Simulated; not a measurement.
## Aqueous NH4+ and F-, 4.6 mol of salt per kg of water at 300 K (84 atoms): cheaper and dearer calculations compared

The cell holds 84 atoms: 2 N, 56 H, 24 O and 2 F. Its edges and angles: a = 9.206 Å, b = 9.206 Å, c = 9.206 Å, α = 90.0°, β = 90.0°, γ = 90.0°. 24 H2O, 2 NH4+, 2 F- placed at random, at 1.08 g/cm^3; overlaps pushed apart, then 10 ps at 420 K with Joung-Cheatham ions (J. Phys. Chem. B 112, 9020 (2008)); MMFF94 bonds, angles, torsions, charges and radii (Halgren, J. Comput. Chem. 17, 490 (1996)) in harmonic and 12-6 forms; SPC/E water (Berendsen, Grigera and Straatsma, J. Phys. Chem. 91, 6269 (1987)). Snapshot after 20 ps at 300 K and fixed volume.

- method: Kohn-Sham DFT, PBE+D3(BJ), PAW (set soft_2), plane waves (and 5 further levels or steps)
- program: unnamed code
- settings of one run: cutoff 420 eV, 1×1×1 k-mesh, Gaussian occupations, smearing width 0.025 eV
- cost: 10 runs, 2.3 min in all on 4 threads of Arm Neoverse V2, shared host (the runs of this entry)
- notes: One k-point samples the zone, so gaps and level spacings can miss the band edges. The program’s warnings: xc potential rough in thin density. Between filled and empty levels lie 3.58 eV (at Γ alone); a semilocal functional tends to put such gaps too low. In a disordered cell it changes from sample to sample and from frame to frame. The pressure of -1.7 GPa is that of one thermal frame, in which the classical model’s bond lengths enter as well as the volume, without the kinetic term and with the strain of bonds inside molecules.
- free energy per atom: -201.2949 eV/atom
- pressure: -1.651 GPa
- r.m.s. force component: 0.598 eV/Å
- spacing of highest filled and lowest empty level: 3.581 eV
- wall time of the 9 DFT runs: 2.2 min

Tightening the reference moves its forces by 0.0018 % with the preset high at the same cutoff, within the tolerance. No finished run tests a higher cutoff or a denser k-mesh on its own, so convergence there is open. Of the other numerical variants, basis.ecutrho_ratio = 12 (7.0e-4 %) stays within 1 % of the reference; cutoff 200 eV (92 %) lies over 1 %. Among the changes of functional, dispersion, potentials or spin set against this reference, functional HSE06+D3(BJ) moves the forces most, by 337 meV/Å r.m.s. (56 %).

[Hosts, paths, dates, database ids (printed as entryN), source tags and the programs' standing remarks are cut or masked in the printed files.]

[The MMFF94 radii named for the starting cell were scaled by 0.96; in molecules described by MMFF94, hydrogen bound to N, O or S took a small fixed 12-6 site in their place.]
